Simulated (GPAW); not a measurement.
Consider TaC (Fm-3m).

```
Ta C
1.0
     0.00000    2.22300    2.22300
     2.22300    0.00000    2.22300
     2.22300    2.22300    0.00000
Ta C
1 1
Cartesian
  0.0000 0.0000 0.0000
  2.2230 2.2230 2.2230
```

Absorber: atom 2, with 6 Ta at 2.22 Å (octahedral, site symmetry m-3m). Method: GPAW, LDA, excited-electron core hole (neutral cell), 12-atom cell with 5.4 Å between holes, 5×5×5 k points, dipole transitions, Gaussian full width 0.9 eV up to 4 eV, rising linearly to 3.5 eV at 25 eV, without spin-orbit coupling.

The database entry behind the starting cell differs from later determinations by our own check (0.1 to 0.3 % short, probably kX units), so it need not match the best structure at ambient conditions.

Question: Predict the near-edge structure at the C K edge.

Main maxima up to 24 eV above the zero (height): 2.9 eV (1.83), 8.8 eV (1.99) and 11.3 eV (1.51). A K edge sees empty p states; the first features are C p mixed into the empty d states of the Ta neighbours, and the broad ones above probably into the cations' higher empty bands. The total-energy difference is 286.28 eV. One term is added: -6.67 eV, since the hole is spin-paired here and a spin-polarised one costs that much less in the free atom (computed apart). The photon energy is then 279.61 eV. The functional leaves an error in such absolute values: in the free atom LDA prices this hole 2.9 eV below PBE (computed apart), and PBE is itself good to a few eV.

The C K spectrum (energy from the lowest empty level; intensity scaled to a mean of 1 over the first 20 eV):

```
E (eV)  intensity
  -2.0       0.00
  -1.4       0.00
  -0.8       0.02
  -0.2       0.32
   0.4       0.86
   1.0       1.13
   1.6       1.35
   2.2       1.57
   2.8       1.82
   3.4       1.55
   4.0       0.86
   4.6       0.75
   5.2       0.79
   5.8       0.86
   6.4       1.04
   7.0       1.29
   7.6       1.48
   8.2       1.78
   8.8       1.99
   9.4       1.83
  10.0       1.54
  10.6       1.45
  11.2       1.51
  11.8       1.42
  12.4       1.15
  13.0       0.89
  13.6       0.68
  14.2       0.53
  14.8       0.45
  15.4       0.43
  16.0       0.44
  16.6       0.42
  17.2       0.35
  17.8       0.26
  18.4       0.20
  19.0       0.19
  19.6       0.23
  20.2       0.28
  20.8       0.31
  21.4       0.31
  22.0       0.31
  22.6       0.32
  23.2       0.36
  23.8       0.42
  24.4       0.49
  25.0       0.55
  25.6       0.61
  26.2       0.68
  26.8       0.79
  27.4       0.93
  28.0       1.08
  28.6       1.20
  29.2       1.25
  29.8       1.22
  30.4       1.11
  31.0       0.94
  31.6       0.77
```

The holes are only 5.4 Å apart, so the shape is probably not converged with cell size; no larger cell was run here. The mesh is coarse (0.28 Å⁻¹ between points), so small maxima may be mesh ripples. Lifetime broadening is put in by hand, and intensities beyond about 20 eV depend on it and on the partial waves; weight that the partial waves miss at high energy is lost. The structure is a published determination, not relaxed.

Run times and hardware (GPAW, LDA, TaC, cutoff 430 eV), all on 2 MPI ranks of Arm Neoverse V1, shared host:

| run | atoms | k-mesh | spectrum's k-mesh | empty bands | core hole | wall time |
| --- | --- | --- | --- | --- | --- | --- |
| SCF | 2 | 10×10×10 | – | – | – | 5.6 s |
| core-level spectrum | 12 | 4×4×4 | 5×5×5 | 111 | XCH | 6.1 min |

[Banner, clock and machine lines of the logs are left out without a mark of their own.]

[Logs are printed without paths, hosts, clocks, repeated set-up lines and the standing remarks that a program may print on its own settings, such as how far it seeks lower states.]

[Hosts, paths, dates, database ids (printed as entryN), source tags and the programs' standing remarks are cut or masked in the printed files.]

[Lists of maxima count a maximum above −3 eV only where it reaches 4 % of the highest in the window and stands out from its surroundings by 2 % of it (1.5 % where it reaches 55 %); shoulders and weaker maxima are passed over, and of the rest the first, up to two pre-edge ones and the few strongest are named.]
